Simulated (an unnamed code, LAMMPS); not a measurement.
# Amorphous Cd12Hg24S36 (72 atoms): cost and accuracy of settings

Aim: see how far forces, energy and pressure of amorphous Cd12Hg24S36 (72 atoms) move when the settings change, and what each change costs. A setting counts as converged where the r.m.s. difference of forces stays under 1 % of the r.m.s. force.

Calculated with the unnamed code; Kohn-Sham DFT, PBE, PAW (set soft_2, large core), plane waves.

### 1. The structure

The cell holds 72 atoms: 12 Cd, 24 Hg and 36 S. Cell: a = 12.348 Å, b = 12.348 Å, c = 12.348 Å, α = 90.0°, β = 90.0°, γ = 90.0°. 72 atoms (12 Cd, 24 Hg, 36 S) placed at random at 6.45 g/cm³, melted at 2500 K for 10 ps at fixed volume with the Stillinger-Weber II-VI potential (Zhou et al., Phys. Rev. B 88, 085309 (2013)). Quenched from 2500 K to 100 K at 100 K/ps and fixed volume, held 5 ps, then minimised at fixed cell.

What the set-up can't give: The quench rate of 100 K/ps is orders of magnitude faster than experiment, which tends to freeze in extra defects. The starting topology of bonds comes from the classical model, and needn't be the one that DFT or experiment would give. Only the Γ point is sampled in the main run, in a cell whose shortest periodic width is 12 Å. Spin–orbit coupling is left out, which matters for the levels of the heavy elements.

### 2. The classical run that made the cell

A classical potential makes the cell, at a small fraction of what the same run would cost in DFT.

This step: classical MD, Stillinger-Weber II-VI potential (Zhou et al., Phys. Rev. B 88, 085309 (2013)) (LAMMPS 22 Jul 2025 - Update 4).

in.lmp

```
# melt-quench of Cd12Hg24S36
units metal
atom_style atomic
boundary p p p
region box block 0 12.3485 0 12.3485 0 12.3485
create_box 3 box
mass 1 112.4140   # Cd
mass 2 200.5920   # Hg
mass 3 32.0600   # S
create_atoms 1 random 12 76850 NULL overlap 2.14 maxtry 2000
create_atoms 2 random 24 76857 NULL overlap 2.14 maxtry 2000
create_atoms 3 random 36 76864 NULL overlap 2.14 maxtry 2000
pair_style sw
pair_coeff * * CdTeZnSeHgS0.sw Cd Hg S
neigh_modify delay 0 every 1 check yes
thermo_style custom step time temp pe press density
thermo_modify norm yes
timestep 0.001
thermo 100
min_style cg
minimize 1e-4 1e-4 200 2000
reset_timestep 0
velocity all create 2500 76851 mom yes dist gaussian
fix lim all nve/limit 0.05
fix lan all langevin 2500 2500 0.1 76852 zero yes
thermo 500
run 1000 post no
unfix lim
unfix lan
thermo 1666
fix md all nvt temp 2500 2500 0.1
run 10000 post no
unfix md
thermo 2400
fix md all nvt temp 2500 100 0.1
run 24000 post no
unfix md
thermo 2500
fix md all nvt temp 100 100 0.1
run 5000 post no
unfix md
thermo 100
min_style cg
minimize 0 1e-3 2000 20000
write_dump all custom glass.dump id type xs ys zs modify sort id
```

Started as:

```
$ lmp -in in.lmp -log none -nocite
```

Numbers of over 12 decimals in the logs are rounded to 6 here.

What it wrote:

```text
LAMMPS (22 Jul 2025 - Update 4)
Created orthogonal box = (0 0 0) to (12.3485 12.3485 12.3485)
Created 12 atoms
Created 24 atoms
Created 36 atoms
   Step          Time           Temp          PotEng         Press         Density
         0   0              0              0.69907958     456512.7       6.4529669
        93   0.093          0             -1.8166809      5891.0252      6.4529669
Minimization stats:
  Stopping criterion = energy tolerance
  Energy initial, next-to-last, final =
     0.699079580339454  -1.81650788488074  -1.81668093626492
[... 33 lines left out ...]
     37500   37.5           99.320221     -1.9643762      594.60421      6.4529669
     40000   40             91.858189     -1.9645821      1964.7357      6.4529669
   Step          Time           Temp          PotEng         Press         Density
     40000   40             91.858189     -1.9645821      1964.7361      6.4529669
     40085   40.085         91.858189     -1.9754805      43.963359      6.4529669
Minimization stats:
  Stopping criterion = force tolerance
  Energy initial, next-to-last, final =
     -1.96458213803792  -1.97548052902722   -1.9754805298519
  Force two-norm initial, final = 3.8266379 0.00082009677
  Iterations, force evaluations = 85 169
```

### 3. Plane-wave single point

This run is the reference for what follows, at a cutoff of 420 eV.

input.yaml

```yaml
crystal:
  lattice:
    - [12.3485, 0.0, 0.0]
    - [0.0, 12.3485, 0.0]
    - [0.0, 0.0, 12.3485]
  atoms:
    - { symbol: Cd, position: [0.95293, 0.02792, 0.09141] }
    - { symbol: Cd, position: [0.7258, 0.09152, 0.69419] }
    - { symbol: Cd, position: [0.23364, 0.39629, 0.70807] }
    - { symbol: Cd, position: [0.70893, 0.85349, 0.9387] }
    - { symbol: Cd, position: [0.2063, 0.09618, 0.88174] }
    - { symbol: Cd, position: [0.21351, 0.73697, 0.54088] }
    - { symbol: Cd, position: [0.3605, 0.56275, 0.16679] }
    - { symbol: Cd, position: [0.83924, 0.55418, 0.68648] }
    - { symbol: Cd, position: [0.56003, 0.40941, 0.60705] }
    - { symbol: Cd, position: [0.99231, 0.70507, 0.23246] }
    - { symbol: Cd, position: [0.09764, 0.3693, 0.08465] }
    - { symbol: Cd, position: [0.60746, 0.57061, 0.90628] }
    - { symbol: Hg, position: [0.82976, 0.46004, 0.13609] }
    - { symbol: Hg, position: [0.46386, 0.64143, 0.36651] }
    - { symbol: Hg, position: [0.71485, 0.56575, 0.39489] }
    - { symbol: Hg, position: [0.04938, 0.13163, 0.62816] }
    - { symbol: Hg, position: [0.82662, 0.23976, 0.3336] }
    - { symbol: Hg, position: [0.55294, 0.08455, 0.06438] }
    - { symbol: Hg, position: [0.55048, 0.85788, 0.5767] }
    - { symbol: Hg, position: [0.34609, 0.99501, 0.34874] }
    - { symbol: Hg, position: [0.91919, 0.77868, 0.50886] }
    - { symbol: Hg, position: [0.45734, 0.96077, 0.82329] }
    - { symbol: Hg, position: [0.10701, 0.44386, 0.38082] }
    - { symbol: Hg, position: [0.11814, 0.5821, 0.86881] }
    - { symbol: Hg, position: [0.61371, 0.1219, 0.42108] }
    - { symbol: Hg, position: [0.38623, 0.31573, 0.96088] }
    - { symbol: Hg, position: [0.95548, 0.23266, 0.84341] }
    - { symbol: Hg, position: [0.59188, 0.33579, 0.18573] }
    - { symbol: Hg, position: [0.70216, 0.87348, 0.26357] }
    - { symbol: Hg, position: [0.2493, 0.86808, 0.13797] }
    - { symbol: Hg, position: [0.3413, 0.72678, 0.85796] }
    - { symbol: Hg, position: [0.97127, 0.86874, 0.77114] }
    - { symbol: Hg, position: [0.10515, 0.16202, 0.35914] }
    - { symbol: Hg, position: [0.28748, 0.1831, 0.16232] }
    - { symbol: Hg, position: [0.39738, 0.32296, 0.37852] }
    - { symbol: Hg, position: [0.90626, 0.37458, 0.56575] }
    - { symbol: S, position: [0.68749, 0.44588, 0.76497] }
    - { symbol: S, position: [0.8868, 0.44032, 0.34826] }
    - { symbol: S, position: [0.24984, 0.40135, 0.23308] }
    - { symbol: S, position: [0.74552, 0.98749, 0.09558] }
    - { symbol: S, position: [0.50626, 0.17306, 0.86386] }
    - { symbol: S, position: [0.29927, 0.16083, 0.47926] }
    - { symbol: S, position: [0.54046, 0.74195, 0.77979] }
    - { symbol: S, position: [0.01607, 0.56668, 0.07153] }
    - { symbol: S, position: [0.48256, 0.14982, 0.25335] }
    - { symbol: S, position: [0.01227, 0.03404, 0.89649] }
    - { symbol: S, position: [0.1124, 0.89824, 0.61867] }
    - { symbol: S, position: [0.74217, 0.23748, 0.85083] }
    - { symbol: S, position: [0.11575, 0.32281, 0.55516] }
    - { symbol: S, position: [0.33631, 0.02148, 0.02639] }
    - { symbol: S, position: [0.53419, 0.06775, 0.60912] }
    - { symbol: S, position: [0.18116, 0.30409, 0.89681] }
    - { symbol: S, position: [0.7658, 0.89017, 0.73453] }
    - { symbol: S, position: [0.9365, 0.66878, 0.82881] }
    - { symbol: S, position: [0.38431, 0.8183, 0.45057] }
    - { symbol: S, position: [0.74226, 0.93419, 0.45866] }
    - { symbol: S, position: [0.99632, 0.98508, 0.42486] }
    - { symbol: S, position: [0.76765, 0.6613, 0.99755] }
    - { symbol: S, position: [0.40881, 0.28927, 0.66998] }
    - { symbol: S, position: [0.0652, 0.64652, 0.41839] }
    - { symbol: S, position: [0.0572, 0.89739, 0.20945] }
    - { symbol: S, position: [0.28759, 0.03879, 0.6997] }
    - { symbol: S, position: [0.7286, 0.6912, 0.57539] }
    - { symbol: S, position: [0.78671, 0.68815, 0.23622] }
    - { symbol: S, position: [0.62627, 0.35123, 0.40948] }
    - { symbol: S, position: [0.2449, 0.68176, 0.04419] }
    - { symbol: S, position: [0.27904, 0.60868, 0.69365] }
    - { symbol: S, position: [0.85278, 0.1613, 0.54001] }
    - { symbol: S, position: [0.986, 0.21546, 0.18284] }
    - { symbol: S, position: [0.49578, 0.46422, 0.05127] }
    - { symbol: S, position: [0.4936, 0.59597, 0.58136] }
    - { symbol: S, position: [0.75386, 0.24568, 0.09011] }
kpoints:
  mp_grid: { grid: [1, 1, 1] }
hamiltonian:
  xc: pbe
  pseudopotentials: { kind: paw, core: large }
scf:
  occupations: { method: fermi_dirac, width: 0.025 }
output:
  forces: true
  stress: true
  populations: true
  dos:
    method: { smearing: { sigma: 0.15 } }
    de: 0.1
    projected: { site_lists: { Cd: [Cd], Hg: [Hg], S: [S] } }
  eigenvalues: true
  write_density: true
  write_potential: true
  volumetric_format: npy
  elf: true
```

Started as:

```
$ dft run input.yaml --threads 4 --pin off --max-ram 8192MiB --backend cpu --events-out ev --progress --plain --runs-dir out
```

What it wrote:

```text
Engine: dft, aarch64-unknown-linux-gnu
Pseudopotentials: kind: paw
Pseudopotential: Cd, paw, valence charge 20, recommended cutoff 420 eV (normal), Cd.paw
Pseudopotential: Hg, paw, valence charge 12, recommended cutoff 420 eV (normal), Hg.paw#standard-large-core
Pseudopotential: S, paw, valence charge 6, recommended cutoff 420 eV (normal), S.paw
Functional definition: PBE
  parameter kappa = 0.804
  parameter beta = 0.066725
  exchange = pbe_x(kappa = kappa, mu = beta*pi^2/3)
  correlation = pbe_c(beta = beta)
Crystal: 72 atoms, lattice volume = 1882.967 Å³
Basis set: ecut = 420 eV, 36785 PW (Γ), exchange–correlation on 180×180×180 points (8 copies of the dense FFT grid, shifted against one another)
Bands: 447, of which v1, the nominal top of the filled ones, is band 372 counted from 1 (371 counted from 0)
Symmetry: 1 space group operations
Space group: P1 (ITA 1), of the structure as read, at distance tolerance 1.2e-4 Å
k-points: 1
Non-local potential: Cd, projectors of the file, l = 0: 3, l = 1: 2, l = 2: 2, l = 3: 1
Non-local potential: Hg, projectors of the file, l = 0: 2, l = 1: 2, l = 2: 2, l = 3: 1
Non-local potential: S, projectors of the file, l = 0: 2, l = 1: 2, l = 2: 2
PAW form: soft (Blöchl's): semilocal exchange-correlation on the pseudo side does not see the compensation charge
PAW one-centre angular grid: Cd, 590 points (default); XC on 64 Gauss nodes
PAW one-centre angular grid: Hg, 590 points (default); XC on 64 Gauss nodes
PAW one-centre angular grid: S, 110 points (default); XC on 64 Gauss nodes
Initial density: superposition of atomic densities (chi_scale 0.1, normalization cell, long waves kept (reshape's long-wave potential 0.56 eV rms))
Initial wavefunctions: pseudopotential atomic-orbital guess
Functional: x = pbe(κ = 0.804, μ = 0.219515), c = pbe(β = 0.066725)
SCF iter   1: F=—  HF=-395751.942826 eV  |F-HF|=—  |Δ(HF+E_count)|=         —  Δρ=3.86e-2  dr2=1.27e2  ethr=3.10e-3  ⟨swp⟩=7.0  Hψ=1831  notcnv=0  defer=18
preconditioner: auto → LDOS  [insulator: Δε(μ)=0.127 eV  Ē_g=9.379 eV  σ=0.025 eV  W_gap=0.85  n_scr=436 (ndim 8)  ℏωp=21.8 eV  f_vac=0.067  D(μ)=11.03/eV (n_scr^D=32)  ε∞_Penn≈6.4  β→1.0]
SCF iter   2: F=—  HF=-395760.130782 eV  |F-HF|=—  |Δ(HF+E_count)|=    8.19e0  Δρ=5.32e-2  dr2=2.08e2  ethr=3.10e-3  ⟨swp⟩=4.0  Hψ=930  notcnv=0  defer=59
SCF iter   3: F=—  HF=-395735.722109 eV  |F-HF|=—  |Δ(HF+E_count)|=    2.44e1  Δρ=1.43e-2  dr2=1.34e1  ethr=3.10e-3  ⟨swp⟩=3.0  Hψ=903  notcnv=0  defer=59
SCF iter   4: F=—  HF=-395734.400410 eV  |F-HF|=—  |Δ(HF+E_count)|=    1.32e0  Δρ=4.73e-3  dr2=1.47e0  ethr=1.80e-3  ⟨swp⟩=2.0  Hψ=527  notcnv=0  defer=59
SCF iter   5: F=—  HF=-395734.327531 eV  |F-HF|=—  |Δ(HF+E_count)|=   7.29e-2  Δρ=2.01e-3  dr2=1.46e-1  ethr=1.97e-4  ⟨swp⟩=1.0  Hψ=515  notcnv=0  defer=59
SCF iter   6: F=—  HF=-395734.311195 eV  |F-HF|=—  |Δ(HF+E_count)|=   1.63e-2  Δρ=1.05e-3  dr2=5.70e-2  ethr=1.97e-5  ⟨swp⟩=2.0  Hψ=692  notcnv=0  defer=59
SCF iter   7: F=—  HF=-395734.307411 eV  |F-HF|=—  |Δ(HF+E_count)|=   3.78e-3  Δρ=6.01e-4  dr2=1.64e-2  ethr=7.67e-6  ⟨swp⟩=1.0  Hψ=388  notcnv=0  defer=59
SCF iter   8: F=—  HF=-395734.305849 eV  |F-HF|=—  |Δ(HF+E_count)|=   1.56e-3  Δρ=3.67e-4  dr2=6.56e-3  ethr=2.21e-6  ⟨swp⟩=2.0  Hψ=433  notcnv=0  defer=59
SCF iter   9: F=—  HF=-395734.305157 eV  |F-HF|=—  |Δ(HF+E_count)|=   6.92e-4  Δρ=2.18e-4  dr2=2.39e-3  ethr=8.82e-7  ⟨swp⟩=2.0  Hψ=435  notcnv=0  defer=59
SCF iter  10: F=—  HF=-395734.304925 eV  |F-HF|=—  |Δ(HF+E_count)|=   2.32e-4  Δρ=1.34e-4  dr2=9.53e-4  ethr=3.21e-7  ⟨swp⟩=3.0  Hψ=688  notcnv=0  defer=59
SCF iter  11: F=—  HF=-395734.305015 eV  |F-HF|=—  |Δ(HF+E_count)|=   9.07e-5  Δρ=9.11e-5  dr2=4.27e-4  ethr=1.28e-7  ⟨swp⟩=2.0  Hψ=434  notcnv=0  defer=59
SCF iter  12: F=—  HF=-395734.304980 eV  |F-HF|=—  |Δ(HF+E_count)|=   3.55e-5  Δρ=5.81e-5  dr2=1.73e-4  ethr=5.73e-8  ⟨swp⟩=2.0  Hψ=434  notcnv=0  defer=59
SCF iter  13: F=—  HF=-395734.304972 eV  |F-HF|=—  |Δ(HF+E_count)|=   8.18e-6  Δρ=3.55e-5  dr2=6.08e-5  ethr=2.33e-8  ⟨swp⟩=2.0  Hψ=434  notcnv=0  defer=59
SCF iter  14: F=—  HF=-395734.308872 eV  |F-HF|=—  |Δ(HF+E_count)|=   3.90e-3  Δρ=1.74e-5  dr2=1.53e-5  ethr=8.17e-9  ⟨swp⟩=2.0  Hψ=680  notcnv=0  defer=59
SCF iter  15: F=—  HF=-395734.308871 eV  |F-HF|=—  |Δ(HF+E_count)|=   1.45e-6  Δρ=9.91e-6  dr2=4.96e-6  ethr=2.06e-9  ⟨swp⟩=2.0  Hψ=496  notcnv=0  defer=59
SCF iter  16: F=—  HF=-395734.308870 eV  |F-HF|=—  |Δ(HF+E_count)|=   5.11e-7  Δρ=5.28e-6  dr2=1.47e-6  ethr=6.67e-10  ⟨swp⟩=2.0  Hψ=497  notcnv=0  defer=59
SCF iter  17: F=—  HF=-395734.308870 eV  |F-HF|=—  |Δ(HF+E_count)|=   1.57e-7  Δρ=2.30e-6  dr2=2.53e-7  ethr=1.98e-10  ⟨swp⟩=2.0  Hψ=497  notcnv=0  defer=59
SCF iter  18: F=-395734.308870 eV  HF=-395734.308870 eV  |F-HF|=6.60e-8  |Δ(HF+E_count)|=   2.86e-8  Δρ=1.31e-6  dr2=8.18e-8  ethr=1.34e-11  ⟨swp⟩=15.0  Hψ=3497  notcnv=0
SCF 1 converged in 18 iterations: F = -395734.308870 eV  dr2 = 8.18e-8
  greatest PAW one-centre occupation: 1.000 electrons in one spin orbital (limit 2), on the Cd atom at site 7 (counted from 0), in its partial waves of l = 0
SCF converged after 18 iterations
Free energy (F): -395734.308870 eV
Harris-Foulkes:  -395734.308870 eV  (|F-HF|=6.60e-8)
Internal energy: -395734.212801 eV  (E = F + TS)
E sigma→0 (E₀):  -395734.260836 eV
Entropy (-TS):   -0.096069 eV (-1.334 meV/atom)
Fermi energy:    6.697877 eV
--- Per-component energies (eV) ---
  E_band       = -6023.786028
  E_kinetic    = 18269.075563
  E_local      = -77493.714835  (includes V_loc(G=0)·N_el)
  E_nonlocal   = 6944.178145
  E_hartree    = 33034.101902
  E_xc         = -12622.907584
  E_vxc        = -9190.451781  (∫ρ·V_xc dr)
  E_paw        = -306864.313753  (= ΣΔE_a)
  E_vpaw       = -10621.069804  (= ΣTr[D̂ρ^β])
  E_aug_tail   = -0.006991  (compensation charges beyond the density's cutoff)
  E_ewald      = -57000.625247
  E_smearing   = -0.096069  (= −TS)
  E_closure    = 0.000000  (closes the sum)
  Σ components = -395734.308870   (vs F -395734.308870, Δ=0.00e0)
--- Forces (eV/Å), atoms counted from 1 ---
  atom   1  Cd     0.00893959     0.05214537     0.04496046
  atom   2  Cd    -0.15279261     0.00395751     0.45877324
  atom   3  Cd     0.64263568     0.11474903    -0.22566316
  atom   4  Cd     0.37434876    -0.19036957    -0.60384933
  atom   5  Cd     0.14258167    -0.36370152    -0.46598727
  atom   6  Cd     0.02252595    -0.19350984    -0.16407594
  atom   7  Cd     0.30387014     0.61871921     0.50596961
  atom   8  Cd     0.07236973     0.38029567     0.01207618
  atom   9  Cd    -0.34257598    -0.16949368     0.15083012
  atom  10  Cd     0.15803972    -0.14861695    -0.17476462
  atom  11  Cd    -0.32213498     0.37865828    -0.02778432
  atom  12  Cd     0.27643547     0.15794672    -0.04531979
  atom  13  Hg     0.44845105    -0.30163130    -0.38599330
  atom  14  Hg    -0.10023619    -0.83907341    -0.52443439
[...]
atom  71  S     -0.36484674     0.62041354    -0.30707154
  atom  72  S     -0.07949946     1.40377366     0.94602989
  max |Σ_I F_I| component: 4.24e-5 eV/Å
--- Stress (GPa, compression-positive) ---
       -0.171874      -0.235716      -0.066740
       -0.235716      -0.331825       0.102585
       -0.066740       0.102585      -0.841446
  P = ⅓ Tr σ = -0.4484 GPa (-4.484 kbar)
--- Band table (eV) ---
  k-point 0: bands = ["-95.8244", "-95.5586", "-95.5353", "-95.5300", [... 431 levels ...], "11.7386", "11.7436", "11.8219", "11.8385", "11.9150", "11.9699", "12.0451", "12.0564", "12.0727", "12.1832", "12.2031", "12.2594"]
--- Löwdin populations: 72 sites ---
  site symbol       q [e]
     0     Cd     18.7473
     1     Cd     18.7950
     2     Cd     18.7957
[...]
71      S      6.6560
  spilling = 0.009201 (of n_electrons = 744.000000)
```

Run time: 82 s. Hardware: 4 threads of Arm Neoverse N1, shared host; peak memory 2.7 GiB; 5.3 min of CPU time.

In the SCF lines HF is the Harris–Foulkes energy and dr2 the Hartree energy of the density residual, in eV; the loop may stop once dr2 is under the threshold and the program's other checks hold. Hψ counts applications of the Hamiltonian.

The program notes that potentials were chosen by core size.

Read from the output:

| Quantity | Value |
| --- | --- |
| free energy | -395734.3089 eV |
| free energy per atom | -5496.3098 eV/atom |
| SCF cycles | 18 |
| pressure | -0.4484 GPa |
| r.m.s. force component | 0.4335 eV/Å |
| longest force | 1.695 eV/Å |
| Fermi energy | 6.698 eV |
| levels partly filled by over 2 per cent | 4 |
| spilling of the projection | 0.009201 |

The r.m.s. force component of 0.43 eV/Å and the pressure of -0.45 GPa set the scale for the differences below.

### 4. Small-core PAW

The potentials are swapped, which tests an error that a higher cutoff doesn't remove. The valence count goes from 744 to 936 electrons, so the frozen core changes too.

This step: Kohn-Sham DFT, PBE, PAW (set soft_2), plane waves (unnamed code).

input.yaml: that of step 3 with these lines changed.

```diff
@@ -11,3 +11,3 @@
   xc: pbe
-  pseudopotentials: { kind: paw, core: large }
+  pseudopotentials: { kind: paw }
 scf:
@@ -23,5 +23 @@
   eigenvalues: true
-  write_density: true
-  write_potential: true
-  volumetric_format: npy
-  elf: true
```

What it wrote:

```text
[...]
Crystal: 72 atoms, lattice volume = 1882.967 Å³
Basis set: ecut = 420 eV, 36785 PW (Γ), exchange–correlation on 180×180×180 points (8 copies of the dense FFT grid, shifted against one another)
Bands: 562, of which v1, the nominal top of the filled ones, is band 468 counted from 1 (467 counted from 0)
Symmetry: 1 space group operations
[...]
k-points: 1
[...]
SCF iter   1: F=—  HF=-463045.421223 eV  |F-HF|=—  |Δ(HF+E_count)|=         —  Δρ=6.61e-3  dr2=4.42e0  ethr=1.77e-3  ⟨swp⟩=6.0  Hψ=1985  notcnv=0  defer=17
[...]
SCF iter  15: F=—  HF=-463045.159213 eV  |F-HF|=—  |Δ(HF+E_count)|=   3.36e-8  Δρ=1.59e-6  dr2=1.44e-7  ethr=3.94e-11  ⟨swp⟩=2.0  Hψ=764  notcnv=0  defer=78
SCF iter  16: F=-463045.159213 eV  HF=-463045.159213 eV  |F-HF|=3.70e-8  |Δ(HF+E_count)|=   1.51e-8  Δρ=9.09e-7  dr2=4.33e-8  ethr=1.07e-11  ⟨swp⟩=10.0  Hψ=2391  notcnv=0
SCF 1 converged in 16 iterations: F = -463045.159213 eV  dr2 = 4.33e-8
[...]
SCF converged after 16 iterations
Free energy (F): -463045.159213 eV
[...]
Internal energy: -463045.063167 eV  (E = F + TS)
E sigma→0 (E₀):  -463045.111190 eV
Entropy (-TS):   -0.096046 eV (-1.334 meV/atom)
Fermi energy:    7.669352 eV
[...]
Σ components = -463045.159213   (vs F -463045.159213, Δ=0.00e0)
--- Forces (eV/Å), atoms counted from 1 ---
  atom   1  Cd     0.00892545     0.05197060     0.04502022
  atom   2  Cd    -0.15282462     0.00408265     0.45892706
  atom   3  Cd     0.64303700     0.11458110    -0.22582505
  atom   4  Cd     0.37430659    -0.19059564    -0.60391898
[...]
atom  72  S     -0.07885807     1.40288098     0.94532312
  max |Σ_I F_I| component: 8.38e-5 eV/Å
--- Stress (GPa, compression-positive) ---
       -0.160612      -0.236049      -0.067115
       -0.236049      -0.320825       0.102501
       -0.067115       0.102501      -0.830035
  P = ⅓ Tr σ = -0.4372 GPa (-4.372 kbar)
--- Band table (eV) ---
[...]
--- Löwdin populations: 72 sites ---
  site symbol       q [e]
     0     Cd     18.7478
     1     Cd     18.7952
     2     Cd     18.7954
[...]
71      S      6.6387
  spilling = 0.007770 (of n_electrons = 936.000000)
```

The job ended after 90 s (4 threads; peak memory 3 GiB).

Forces differ from the reference by 0.73 meV/Å r.m.s., 0.17 % of their size.

[end of part 1 of 3]

[Logs are printed without paths, hosts, clocks, repeated set-up lines and the standing remarks that a program may print on its own settings, such as how far it seeks lower states.]

[Hosts, paths, dates, database ids (printed as entryN), source tags and the programs' standing remarks are cut or masked in the printed files.]
